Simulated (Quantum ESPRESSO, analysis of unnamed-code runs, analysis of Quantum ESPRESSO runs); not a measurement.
# Mn on a Ga site in GaAs: charge-transition level, PBE (Quantum ESPRESSO)

How near does this set-up come to the measured charge-transition level? Subject: Mn on a Ga site in GaAs. Set-up: PBE, GBRV 1.5 PBE, 32-site cell, PBE lattice, k: the single point 1/4 1/4 1/4 then 2x2x2 shifted, no spin, dielectric constants 10.9 and 12.9 (handbook). The model is a cell of 32 host atoms with 1 Ga taken out and 1 Mn put in. The level is the Fermi energy at which two charge states have equal formation energy, after a correction for the images of the charge.

**The experiment.** (0/-1) level above the valence-band top, printed as 110 meV: 0.11 eV, by optical absorption (“Ellipsometric study of the Electronic Structure of GaMnAs and LT-GaAs”, 2004, arxiv:cond-mat/0404304). The calculation is set beside it at the end.

Program: Quantum ESPRESSO 7.5. Level of theory: Quantum ESPRESSO plane-wave DFT, PBE, GBRV 1.5 PBE potentials; relaxation of all atoms of a defect supercell. Results are calculated unless marked as measured.

Report form: the programs' logs are mostly left out.

## 1. Set-up

The cell holds 32 atoms: 15 Ga, 1 Mn and 16 As. Its edges and angles: a = 9.937 Å, b = 9.937 Å, c = 9.937 Å, α = 109.5°, β = 109.5°, γ = 109.5°. It derives from GaAs (space group F-43m). Nearest the centre at fractional (0.250, 0.500, 0.250): Mn7 at 0.05 Å, As23 at 2.47 Å, As22 at 2.49 Å, As28 at 2.49 Å, As19 at 2.51 Å, Ga11 at 4.01 Å, Ga6 at 4.02 Å, Ga8 at 4.03 Å.

The host's primitive cell comes from a first run (Quantum ESPRESSO plane-wave DFT, PBE, GBRV 1.5 PBE potentials; relaxation of cell and atoms of a defect-free cell): vectors of 4.057, 4.057 and 4.057 Å. That is 23.60 Å³ an atom, 4.5 % over the diffraction cell's volume. The supercell is built on it.

## 2. Relaxation, charge 0

Every later number rests on the structure around the defect, so the atoms are relaxed at the host's lattice first.

File pw.in:

```
&CONTROL
  calculation = 'relax'
  prefix = 'pwscf'
  outdir = './tmp'
  pseudo_dir = './pseudo'
  tprnfor = .true.
  disk_io = 'low'
  nstep = 70
  forc_conv_thr = 0.00078
  etot_conv_thr = 0.0001
/
&SYSTEM
  ibrav = 0
  nat = 32
  ntyp = 3
  ecutwfc = 45
  ecutrho = 360
  nbnd = 196
  occupations = 'smearing'
  smearing = 'fd'
  degauss = 0.00073499
  nosym = .true.
/
&ELECTRONS
  conv_thr = 3d-08
  electron_maxstep = 100
  mixing_beta = 0.3
/
&IONS
  ion_dynamics = 'bfgs'
/
ATOMIC_SPECIES
Ga    69.7230 ga_pbe_v1.4.uspp.F.UPF
Mn    54.9380 mn_pbe_v1.5.uspp.F.UPF
As    74.9216 as_pbe_v1.uspp.F.UPF
CELL_PARAMETERS angstrom
  -5.7368700154    5.7368700154   -5.7368700154
   5.7368700154    5.7368700154    5.7368700154
   5.7368700154   -5.7368700154   -5.7368700154
ATOMIC_POSITIONS crystal
Ga    -0.0042791112   -0.0054090869   -0.0013291303
Ga    -0.0011109854    0.2536788724    0.7479302501
Ga    -0.0001510216    0.4948597019    0.4966540610
Ga    -0.0032141332    0.7516964305    0.2465389908
Ga     0.2453244760   -0.0026715940    0.7508140189
Ga     0.2542678415    0.2537088290    0.4993464032
Mn     0.2513988225    0.5048745407    0.2491720503
Ga     0.2537172828    0.7477412209    0.0015053328
[... 20 atom lines left out ...]
As     0.7496703727   -0.0022577023   -0.0054835211
As     0.7542832749    0.2557640230    0.7545430916
As     0.7461512053    0.4977295607    0.5018766788
As     0.7474544436    0.7439164615    0.2477782067
K_POINTS crystal
1
0.25 0.25 0.25 1.0
```

Command:

```
$ OMP_NUM_THREADS=1 mpirun -n 4 pw.x -in pw.in > pw.out
```

Wall time 30 min (4 MPI ranks of Arm Neoverse V2, shared host); peak memory 2.8 GiB; 2 h of CPU time.

The run converged, but on settings that a careful run would not use, so its numbers are not the defect's.

## 3. Single point, charge 0

The relaxed structure is kept, and the final numbers are taken at the final level and k-points.

This step: Quantum ESPRESSO plane-wave DFT, PBE, GBRV 1.5 PBE potentials; single point of a defect supercell.

File pw.in:

```
&CONTROL
  calculation = 'scf'
  prefix = 'pwscf'
  outdir = './tmp'
  pseudo_dir = './pseudo'
  tprnfor = .true.
  disk_io = 'low'
/
&SYSTEM
  ibrav = 0
  nat = 32
  ntyp = 3
  ecutwfc = 45
  ecutrho = 360
  nbnd = 196
  occupations = 'smearing'
  smearing = 'fd'
  degauss = 0.00073499
  nosym = .true.
/
&ELECTRONS
  conv_thr = 3d-08
  electron_maxstep = 100
  mixing_beta = 0.3
/
ATOMIC_SPECIES
Ga    69.7230 ga_pbe_v1.4.uspp.F.UPF
Mn    54.9380 mn_pbe_v1.5.uspp.F.UPF
As    74.9216 as_pbe_v1.uspp.F.UPF
CELL_PARAMETERS angstrom
  -5.7368700154    5.7368700154   -5.7368700154
   5.7368700154    5.7368700154    5.7368700154
   5.7368700154   -5.7368700154   -5.7368700154
ATOMIC_POSITIONS crystal
Ga     0.0009639513    0.0028652178    0.0012241878
Ga     0.0010050767    0.2505920071    0.7527149626
[... 1 atom line left out ...]
Ga     0.0011142120    0.7475780053    0.2497930603
[... 2 atom lines left out ...]
Mn     0.2491110311    0.4990147889    0.2492953198
Ga     0.2492748115    0.7475932393    0.0017404611
Ga     0.4971976740   -0.0045196309    0.4975568157
Ga     0.4979383005    0.2511911260    0.2495422531
Ga     0.4977438255    0.4986913387    0.0016331184
Ga     0.4969273651    0.7469663617    0.7461217876
[... 3 atom lines left out ...]
Ga     0.7453290923    0.7471988153    0.4979375364
[... 2 atom lines left out ...]
As     0.0155918006    0.4990473846    0.2493560157
[... 2 atom lines left out ...]
As     0.2494381085    0.2655624136    0.2495474043
As     0.2491681982    0.4988984999    0.0157809630
[... 4 atom lines left out ...]
As     0.4823781214    0.7324901658    0.4831455789
[... 3 atom lines left out ...]
As     0.7502173173    0.7485504606    0.2498747416
K_POINTS automatic
2 2 2 1 1 1
```

File pp_potential.in:

```
&INPUTPP
  prefix = 'pwscf'
  outdir = './tmp'
  filplot = 'potential.dat'
  plot_num = 11
/
&PLOT
  nfile = 1
  filepp(1) = 'potential.dat'
  iflag = 3
  output_format = 6
  fileout = 'potential.cube'
/
```

Command:

```
$ OMP_NUM_THREADS=1 mpirun -n 4 pw.x -nk 2 -in pw.in > pw.out
$ OMP_NUM_THREADS=1 mpirun -n 4 pp.x -in pp_potential.in > pp_potential.out
```

Wall time 8.8 min (4 MPI ranks); peak memory 3.4 GiB.

The run converged, but on settings that a careful run would not use, so its numbers are not the defect's.

## 4. Relaxation, charge −1

File pw.in:

```
&CONTROL
  calculation = 'relax'
  prefix = 'pwscf'
  outdir = './tmp'
  pseudo_dir = './pseudo'
  tprnfor = .true.
  disk_io = 'low'
  nstep = 70
  forc_conv_thr = 0.00078
  etot_conv_thr = 0.0001
/
&SYSTEM
  ibrav = 0
  nat = 32
  ntyp = 3
  ecutwfc = 45
  ecutrho = 360
  nbnd = 197
  occupations = 'smearing'
  smearing = 'fd'
  degauss = 0.00073499
  tot_charge = -1
  nosym = .true.
/
&ELECTRONS
  conv_thr = 3d-08
  electron_maxstep = 100
  mixing_beta = 0.3
/
&IONS
  ion_dynamics = 'bfgs'
/
ATOMIC_SPECIES
Ga    69.7230 ga_pbe_v1.4.uspp.F.UPF
Mn    54.9380 mn_pbe_v1.5.uspp.F.UPF
As    74.9216 as_pbe_v1.uspp.F.UPF
CELL_PARAMETERS angstrom
  -5.7368700154    5.7368700154   -5.7368700154
   5.7368700154    5.7368700154    5.7368700154
   5.7368700154   -5.7368700154   -5.7368700154
ATOMIC_POSITIONS crystal
Ga    -0.0042791112   -0.0054090869   -0.0013291303
Ga    -0.0011109854    0.2536788724    0.7479302501
Ga    -0.0001510216    0.4948597019    0.4966540610
[... 2 atom lines left out ...]
Ga     0.2542678415    0.2537088290    0.4993464032
Mn     0.2513988225    0.5048745407    0.2491720503
Ga     0.2537172828    0.7477412209    0.0015053328
[... 2 atom lines left out ...]
Ga     0.4964875236    0.4990838711    0.0025818688
Ga     0.4947560782    0.7462474578    0.7494201920
[... 1 atom line left out ...]
Ga     0.7484224126    0.2451119614   -0.0051089159
[... 1 atom line left out ...]
Ga     0.7511157755    0.7503701384    0.5054409078
[... 2 atom lines left out ...]
As    -0.0056723564    0.4950981624    0.2461977220
[... 2 atom lines left out ...]
As     0.2533018734    0.2496091294    0.2471826845
As     0.2558075625    0.5027501231    0.0045300951
[... 4 atom lines left out ...]
As     0.4977319642    0.7517425132    0.5036374259
[... 3 atom lines left out ...]
As     0.7474544436    0.7439164615    0.2477782067
K_POINTS crystal
1
0.25 0.25 0.25 1.0
```

Command:

```
$ OMP_NUM_THREADS=1 mpirun -n 4 pw.x -in pw.in > pw.out
```

Elapsed: 56 min, on 4 MPI ranks; peak memory 2.8 GiB.

The run converged, but on settings that a careful run would not use, so its numbers are not the defect's.

## 5. Single point, charge −1

This step: Quantum ESPRESSO plane-wave DFT, PBE, GBRV 1.5 PBE potentials; single point of a defect supercell.

File pw.in:

```
&CONTROL
  calculation = 'scf'
  prefix = 'pwscf'
  outdir = './tmp'
  pseudo_dir = './pseudo'
  tprnfor = .true.
  disk_io = 'low'
/
&SYSTEM
  ibrav = 0
  nat = 32
  ntyp = 3
  ecutwfc = 45
  ecutrho = 360
  nbnd = 197
  occupations = 'smearing'
  smearing = 'fd'
  degauss = 0.00073499
  tot_charge = -1
  nosym = .true.
/
&ELECTRONS
  conv_thr = 3d-08
  electron_maxstep = 100
  mixing_beta = 0.3
/
ATOMIC_SPECIES
Ga    69.7230 ga_pbe_v1.4.uspp.F.UPF
Mn    54.9380 mn_pbe_v1.5.uspp.F.UPF
As    74.9216 as_pbe_v1.uspp.F.UPF
CELL_PARAMETERS angstrom
  -5.7368700154    5.7368700154   -5.7368700154
   5.7368700154    5.7368700154    5.7368700154
   5.7368700154   -5.7368700154   -5.7368700154
ATOMIC_POSITIONS crystal
Ga     0.0003492568   -0.0026087839   -0.0008468837
Ga     0.0018651433    0.2506403417    0.7509008717
Ga     0.0004236873    0.5002606166    0.4959406829
Ga    -0.0002184524    0.7451946006    0.2504112190
[... 1 atom line left out ...]
Ga     0.2480788501    0.2507907767    0.4918136879
Mn     0.2564232437    0.5021096004    0.2551572955
Ga     0.2483067829    0.7407480370    0.0014550748
[... 2 atom lines left out ...]
Ga     0.4938696785    0.4972931773   -0.0013473966
[... 2 atom lines left out ...]
Ga     0.7588469426    0.2570595985    0.0073503555
[... 1 atom line left out ...]
Ga     0.7407421737    0.7468970517    0.4969231689
[... 2 atom lines left out ...]
As     0.0235987646    0.5030033846    0.2531721943
[... 2 atom lines left out ...]
As     0.2445716905    0.2608572048    0.2403346449
As     0.2461868529    0.4918473548    0.0158948297
[... 4 atom lines left out ...]
As     0.4822517769    0.7407657577    0.4892493208
[... 3 atom lines left out ...]
As     0.7476271517    0.7474899283    0.2483679509
K_POINTS automatic
2 2 2 1 1 1
```

pp_potential.in is that of step 3.

Command:

```
$ OMP_NUM_THREADS=1 mpirun -n 4 pw.x -nk 2 -in pw.in > pw.out
$ OMP_NUM_THREADS=1 mpirun -n 4 pp.x -in pp_potential.in > pp_potential.out
```

The job ended after 9.4 min (4 MPI ranks; peak memory 3.5 GiB).

The run converged, but on settings that a careful run would not use, so its numbers are not the defect's.

## 6. Charge-transition levels

Analysis of the runs above: levels from Quantum ESPRESSO plane-wave DFT, PBE, GBRV 1.5 PBE potentials energies with an image-charge correction aligned at atomic sites (own code after Kumagai and Oba).

The run converged, but on settings that a careful run would not use, so its numbers are not the defect's.

## 7. Outcome

This set-up is not sound: no spin polarisation for an open shell. For the record: (0/-1) level above the valence-band top: computed 0.75 eV, measured 0.11 eV; 0.64 eV above the measurement.

[Logs are printed without paths, hosts, clocks, repeated set-up lines and the standing remarks that a program may print on its own settings, such as how far it seeks lower states.]

[Hosts, paths, dates, database ids (printed as entryN), source tags and the programs' standing remarks are cut or masked in the printed files.]

[For some hosts the program warned that the k-mesh of the response run may be too coarse for force constants and the static dielectric constant; such warnings are not shown here.]
